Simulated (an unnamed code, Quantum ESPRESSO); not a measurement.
**RbBr (Pm-3m): third-order response**

Which lines does RbBr (Pm-3m) show in Raman and infrared spectra?

Main program and level: Quantum ESPRESSO 8.0 development, patched; DFT LDA, scalar-relativistic, plane waves, PseudoDojo norm-conserving pseudopotentials.

**1. Set-up**

It takes space group Pm-3m (No. 221, cubic). The conventional cell has a = 4.126 Å, b = 4.126 Å, c = 4.126 Å, α = 90.00°, β = 90.00°, γ = 90.00°. Nearest to Rb lie 8 Br at 3.57 Å. Nearest to Br lie 8 Rb at 3.57 Å. Farther neighbours and most contacts between anions are not listed.

**2. A first look**

A cheap run with smearing and empty bands tells whether the crystal has a gap, which decides between fixed occupations and smearing later on.

Contents of probe.in:

```
&control
   calculation = 'scf'
   prefix = 'x'
   outdir = './tmp'
   pseudo_dir = './pseudo'
   tprnfor = .true.
   tstress = .true.
   verbosity = 'high'
/
&system
   ibrav = 0
   nat = 2
   ntyp = 2
   ecutwfc = 44.0
   occupations = 'smearing'
   smearing = 'gaussian'
   degauss = 0.01
/
&electrons
   conv_thr = 1.0d-07
   mixing_beta = 0.7
   electron_maxstep = 100
/
ATOMIC_SPECIES
 Rb     85.4678  Rb.upf
 Br     79.9040  Br.upf
CELL_PARAMETERS angstrom
     4.126077300    0.000000000    0.000000000
     0.000000000    4.126077300    0.000000000
     0.000000000    0.000000000    4.126077300
ATOMIC_POSITIONS crystal
 Rb     0.000000000   0.000000000   0.000000000
 Br     0.500000000   0.500000000   0.500000000
K_POINTS automatic
 4 4 4 0 0 0
```

Command:

```bash
> OMP_NUM_THREADS=1 mpirun -n 2 pw.x -nk 2 -in probe.in > probe.out
```

Log:

```text
[banners, grids, parts of the stress and lines that vanish by symmetry left out]
Program PWSCF v.8.0dev
     Message from routine setup:
     using ibrav=0 with symmetry is DISCOURAGED, use correct ibrav instead
[...]
kinetic-energy cutoff     =      44.0000  Ry
     charge density cutoff     =     176.0000  Ry
     scf convergence threshold =      1.0E-07
[...]
Exchange-correlation= SLA-PW-NOGX-NOGC
                           (   1   4   0   0   0   0   0)
[...]
48 Sym. Ops., with inversion, found
[...]
(     0          1          0      )
                  (     0          0          1      )
[...]
(  0.0000000  1.0000000  0.0000000 )
                  (  0.0000000  0.0000000  1.0000000 )
[...]
(     0         -1          0      )
                  (     0          0          1      )
[...]
(  0.0000000 -1.0000000  0.0000000 )
[...]
(     0          0          1      )
                  (     1          0          0      )
[...]
( -1.0000000  0.0000000  0.0000000 )
                  (  0.0000000  1.0000000  0.0000000 )
[...]
number of k points=    10  Gaussian smearing, width (Ry)=  0.0100
[...]
End of self-consistent calculation
[...]
the Fermi energy is     4.7505 ev
!    total energy              =     -86.03632950 Ry
[...]
convergence has been achieved in   7 iterations
[...]
atom    1 type  1   force =     0.00000000    0.00000000    0.00000000
     atom    2 type  2   force =     0.00000000    0.00000000    0.00000000
[...]
Total force =     0.000000     Total SCF correction =     0.000000
[...]
total   stress  (Ry/bohr**3)                   (kbar)     P=      -20.00
[...]
XML data file, charge density, pseudopotentials, collected wavefunctions

   JOB DONE.
```

Wall time 3.4 s (2 MPI ranks of Intel Xeon Platinum 8375C at 2.90GHz (Ice Lake), shared host).

This step gave:

```yaml
volume_per_atom: 35.12 Å³
pressure: -2 GPa
gap_on_the_k_mesh: 3.671 eV
```

A gap of 3.7 eV opens on this mesh, so the crystal is taken as an insulator; the start stands at -2 GPa.

**3. Relaxing the cell and atoms**

The relaxation runs at a cutoff a fifth above that of the response, since stress converges more slowly with the basis than frequencies do. Forces and stress are brought to rest with tight thresholds.

Contents of relax.in:

```
&control
   calculation = 'vc-relax'
   prefix = 'x'
   outdir = './tmp'
   pseudo_dir = './pseudo'
   tprnfor = .true.
   tstress = .true.
   forc_conv_thr = 2.0d-05
   etot_conv_thr = 1.0d-07
   nstep = 40
/
&system
   ibrav = 0
   nat = 2
   ntyp = 2
   ecutwfc = 53
   occupations = 'fixed'
   nbnd = 10
/
&electrons
   conv_thr = 1.0d-11
   mixing_beta = 0.7
   electron_maxstep = 100
/
&ions
/
&cell
   press_conv_thr = 0.2
/
ATOMIC_SPECIES
 Rb     85.4678  Rb.upf
 Br     79.9040  Br.upf
CELL_PARAMETERS angstrom
     4.126077300    0.000000000    0.000000000
     0.000000000    4.126077300    0.000000000
     0.000000000    0.000000000    4.126077300
ATOMIC_POSITIONS crystal
 Rb     0.000000000   0.000000000   0.000000000
 Br     0.500000000   0.500000000   0.500000000
K_POINTS automatic
 6 6 6 0 0 0
```

Command:

```bash
> OMP_NUM_THREADS=1 mpirun -n 2 pw.x -nk 2 -in relax.in > relax.out
```

Log:

```text
[banners, grids, parts of the stress and lines that vanish by symmetry left out]
[banner, memory and clock lines left out]
Program PWSCF v.8.0dev

[...]
kinetic-energy cutoff     =      53.0000  Ry
     charge density cutoff     =     212.0000  Ry
     scf convergence threshold =      1.0E-11
[...]
energy convergence thresh.=      1.0E-07
     force convergence thresh. =      2.0E-05
     press convergence thresh. =      2.0E-01
     Exchange-correlation= SLA-PW-NOGX-NOGC
                           (   1   4   0   0   0   0   0)
[...]
48 Sym. Ops., with inversion, found
[...]
number of k points=    20
[...]
End of self-consistent calculation
[...]
highest occupied, lowest unoccupied level (ev):     2.5006    6.1748
!    total energy              =     -86.03665745 Ry
[...]
convergence has been achieved in  10 iterations
[...]
atom    1 type  1   force =     0.00000000    0.00000000    0.00000000
     atom    2 type  2   force =     0.00000000    0.00000000    0.00000000
     Total force =     0.000000     Total SCF correction =     0.000000
[...]
total   stress  (Ry/bohr**3)                   (kbar)     P=      -19.82
[...]
number of bfgs steps    =   0
[...]
CELL_PARAMETERS (angstrom)
[...]
ATOMIC_POSITIONS (crystal)
Rb               0.0000000000        0.0000000000        0.0000000000
Br               0.5000000000        0.5000000000        0.5000000000
[...]
New effective cutoffs (rho, wfc):  213.13   53.35
[...]
End of self-consistent calculation
[...]
highest occupied, lowest unoccupied level (ev):     2.5847    6.2925
!    total energy              =     -86.03728085 Ry
[...]
convergence has been achieved in   7 iterations
[...]
atom    1 type  1   force =     0.00000000    0.00000000    0.00000000
     atom    2 type  2   force =     0.00000000    0.00000000    0.00000000
     Total force =     0.000000     Total SCF correction =     0.000000
[...]
total   stress  (Ry/bohr**3)                   (kbar)     P=      -18.59
[...]
number of bfgs steps    =   1
[...]
WARNING: bfgs curvature condition failed, Theta= 0.858
[...]
CELL_PARAMETERS (angstrom)
[...]
ATOMIC_POSITIONS (crystal)
Rb               0.0000000000        0.0000000000        0.0000000000
Br               0.5000000000        0.5000000000        0.5000000000
[...]
New effective cutoffs (rho, wfc):  215.30   53.90
[...]
End of self-consistent calculation
[...]
highest occupied, lowest unoccupied level (ev):     2.7133    6.4732
!    total energy              =     -86.03813097 Ry
[...]
convergence has been achieved in   8 iterations
[...]
atom    1 type  1   force =     0.00000000    0.00000000    0.00000000
     atom    2 type  2   force =     0.00000000    0.00000000    0.00000000
     Total force =     0.000000     Total SCF correction =     0.000000
[...]
total   stress  (Ry/bohr**3)                   (kbar)     P=      -16.60
[...]
number of bfgs steps    =   2
[...]
CELL_PARAMETERS (angstrom)
[...]
ATOMIC_POSITIONS (crystal)
[...]
New effective cutoffs (rho, wfc):  218.63   54.73
[...]
End of self-consistent calculation
[...]
convergence has been achieved in  10 iterations
[...]
atom    1 type  1   force =     0.00000000    0.00000000    0.00000000
     atom    2 type  2   force =     0.00000000    0.00000000    0.00000000
     Total force =     0.000000     Total SCF correction =     0.000000
[...]
total   stress  (Ry/bohr**3)                   (kbar)     P=       -7.22
[...]
number of bfgs steps    =   4
[...]
CELL_PARAMETERS (angstrom)
[...]
ATOMIC_POSITIONS (crystal)
[...]
New effective cutoffs (rho, wfc):  229.87   57.55
[...]
highest occupied, lowest unoccupied level (ev):     3.6025    7.7381
!    total energy              =     -86.04065671 Ry
[...]
convergence has been achieved in   8 iterations
[...]
atom    1 type  1   force =     0.00000000    0.00000000    0.00000000
     atom    2 type  2   force =     0.00000000    0.00000000    0.00000000
     Total force =     0.000000     Total SCF correction =     0.000000
[...]
total   stress  (Ry/bohr**3)                   (kbar)     P=        1.28
[...]
number of bfgs steps    =   5
[...]
CELL_PARAMETERS (angstrom)
[...]
ATOMIC_POSITIONS (crystal)
[...]
New effective cutoffs (rho, wfc):  228.95   57.32
[...]
highest occupied, lowest unoccupied level (ev):     3.5453    7.6559
!    total energy              =     -86.04066678 Ry
[...]
convergence has been achieved in   7 iterations
[...]
atom    1 type  1   force =     0.00000000    0.00000000    0.00000000
     atom    2 type  2   force =     0.00000000    0.00000000    0.00000000
     Total force =     0.000000     Total SCF correction =     0.000000
[...]
total   stress  (Ry/bohr**3)                   (kbar)     P=       -0.09
[...]
number of bfgs steps    =   6
[...]
CELL_PARAMETERS (angstrom)
[...]
ATOMIC_POSITIONS (crystal)
[...]
New effective cutoffs (rho, wfc):  229.02   57.33
[...]
End of self-consistent calculation
[...]
highest occupied, lowest unoccupied level (ev):     3.5491    7.6614
!    total energy              =     -86.04066684 Ry
[...]
convergence has been achieved in   5 iterations
[...]
atom    1 type  1   force =     0.00000000    0.00000000    0.00000000
     atom    2 type  2   force =     0.00000000    0.00000000    0.00000000
     Total force =     0.000000     Total SCF correction =     0.000000
[...]
total   stress  (Ry/bohr**3)                   (kbar)     P=       -0.00
[...]
bfgs converged in   8 scf cycles and   7 bfgs steps
[...]
End of BFGS Geometry Optimization
     Final enthalpy           =     -86.0406668365 Ry
     File ./tmp/x.bfgs deleted, as requested
[...]
CELL_PARAMETERS (angstrom)
[...]
ATOMIC_POSITIONS (crystal)
Rb               0.0000000000        0.0000000000        0.0000000000
Br               0.5000000000        0.5000000000        0.5000000000
[...]
Final scf calculation at the relaxed structure.
[...]
kinetic-energy cutoff     =      53.0000  Ry
     charge density cutoff     =     212.0000  Ry
     scf convergence threshold =      1.0E-13
[...]
press convergence thresh. =      2.0E-01
     Exchange-correlation= SLA-PW-NOGX-NOGC
                           (   1   4   0   0   0   0   0)
[...]
48 Sym. Ops., with inversion, found
[...]
number of k points=    20
[...]
End of self-consistent calculation
[...]
highest occupied, lowest unoccupied level (ev):     3.5491    7.6614
!    total energy              =     -86.04064798 Ry
[...]
convergence has been achieved in  11 iterations
[...]
atom    1 type  1   force =     0.00000000    0.00000000    0.00000000
     atom    2 type  2   force =     0.00000000    0.00000000    0.00000000
     Total force =     0.000000     Total SCF correction =     0.000000
[...]
total   stress  (Ry/bohr**3)                   (kbar)     P=        0.01
[...]
XML data file, charge density, pseudopotentials, collected wavefunctions
```

It took 33 s on 2 MPI ranks; 66 s of CPU time.

Step by step:

| step | energy less that of the first step (eV) | largest force (eV/Å) | pressure (GPa) | volume (Å³) |
| --- | --- | --- | --- | --- |
| 1 | 0.0000 | 0.0000 | -1.98 | 70.24 |
| 2 | -0.0085 | 0.0000 | -1.86 | 69.54 |
| 3 | -0.0200 | 0.0000 | -1.66 | 68.49 |
| 4 | -0.0346 | 0.0000 | -1.32 | 66.93 |
| 5 | -0.0494 | 0.0000 | -0.72 | 64.63 |
| 6 | -0.0544 | 0.0000 | 0.13 | 62.08 |
| 7 | -0.0545 | 0.0000 | -0.01 | 62.45 |
| 8 | -0.0545 | 0.0000 | 0.00 | 62.43 |
| 9 | -0.0543 | 0.0000 | 0.00 | 62.43 |

| conventional cell, symmetrised | before | after | change |
| --- | --- | --- | --- |
| a (Å) | 4.126 | 3.967 | -3.9 % |
| b (Å) | 4.126 | 3.967 | -3.9 % |
| c (Å) | 4.126 | 3.967 | -3.9 % |
| volume (Å³/atom) | 35.12 | 31.21 | -11.1 % |

The relaxed structure:

```xyz
2
Lattice="3.9670 0.0000 0.0000 0.0000 3.9670 0.0000 0.0000 0.0000 3.9670" Properties=species:S:1:pos:R:3 pbc="T T T"
Rb    0.0000    0.0000    0.0000
Br    1.9835    1.9835    1.9835
```

The last row of the table of steps is pw.x's closing run on a basis chosen anew for the final cell, so its energy can jump.

Read from the output:

| Item | Value |
| --- | --- |
| volume per atom | 31.21 Å³ |
| pressure | 0.001 GPa |
| gap on the k-mesh | 4.112 eV |

The volume changes by -11.1 % from the cell with which this run began.

**4. Ground state**

The response is built on this ground state, so it is converged far tighter than an energy would need. With a gap, occupations are fixed, which also allows the response to an electric field.

Contents of scf.in:

```
&control
   calculation = 'scf'
   prefix = 'x'
   outdir = './tmp'
   pseudo_dir = './pseudo'
   tprnfor = .true.
   tstress = .true.
/
&system
   ibrav = 0
   nat = 2
   ntyp = 2
   ecutwfc = 44.0
   occupations = 'fixed'
   nbnd = 10
/
&electrons
   conv_thr = 1.0d-12
   mixing_beta = 0.7
   electron_maxstep = 100
/
ATOMIC_SPECIES
 Rb     85.4678  Rb.upf
 Br     79.9040  Br.upf
CELL_PARAMETERS angstrom
     3.966950084    0.000000000    0.000000000
     0.000000000    3.966950084    0.000000000
     0.000000000    0.000000000    3.966950084
ATOMIC_POSITIONS crystal
 Rb     0.000000000   0.000000000   0.000000000
 Br     0.500000000   0.500000000   0.500000000
K_POINTS automatic
 6 6 6 0 0 0
```

Command:

```bash
> OMP_NUM_THREADS=1 mpirun -n 2 pw.x -nk 2 -in scf.in > scf.out
```

Log:

```text
[banners, grids, parts of the stress and lines that vanish by symmetry left out]
[banner, memory and clock lines left out]
Program PWSCF v.8.0dev

[...]
kinetic-energy cutoff     =      44.0000  Ry
     charge density cutoff     =     176.0000  Ry
     scf convergence threshold =      1.0E-12
[...]
Exchange-correlation= SLA-PW-NOGX-NOGC
                           (   1   4   0   0   0   0   0)
[...]
48 Sym. Ops., with inversion, found
[...]
number of k points=    20
[...]
End of self-consistent calculation
[...]
highest occupied, lowest unoccupied level (ev):     3.5492    7.6614
!    total energy              =     -86.04055789 Ry
[...]
convergence has been achieved in  10 iterations
[...]
atom    1 type  1   force =     0.00000000    0.00000000    0.00000000
     atom    2 type  2   force =     0.00000000    0.00000000    0.00000000
     Total force =     0.000000     Total SCF correction =     0.000000
[...]
total   stress  (Ry/bohr**3)                   (kbar)     P=       -0.45
[...]
XML data file, charge density, pseudopotentials, collected wavefunctions
```

Wall time 3.5 s (2 MPI ranks).

Read from the output:

```
pressure : -0.04500 GPa
```

The cell stands at -0.045 GPa, close enough for phonons.

(Part 1 of 3 ends here.)

[Host names and launcher messages were left out of these logs when they were recorded.]

[Logs are printed without paths, hosts, clocks, repeated set-up lines and the standing remarks that a program may print on its own settings, such as how far it seeks lower states.]

[Hosts, paths, dates, database ids (printed as entryN), source tags and the programs' standing remarks are cut or masked in the printed files.]
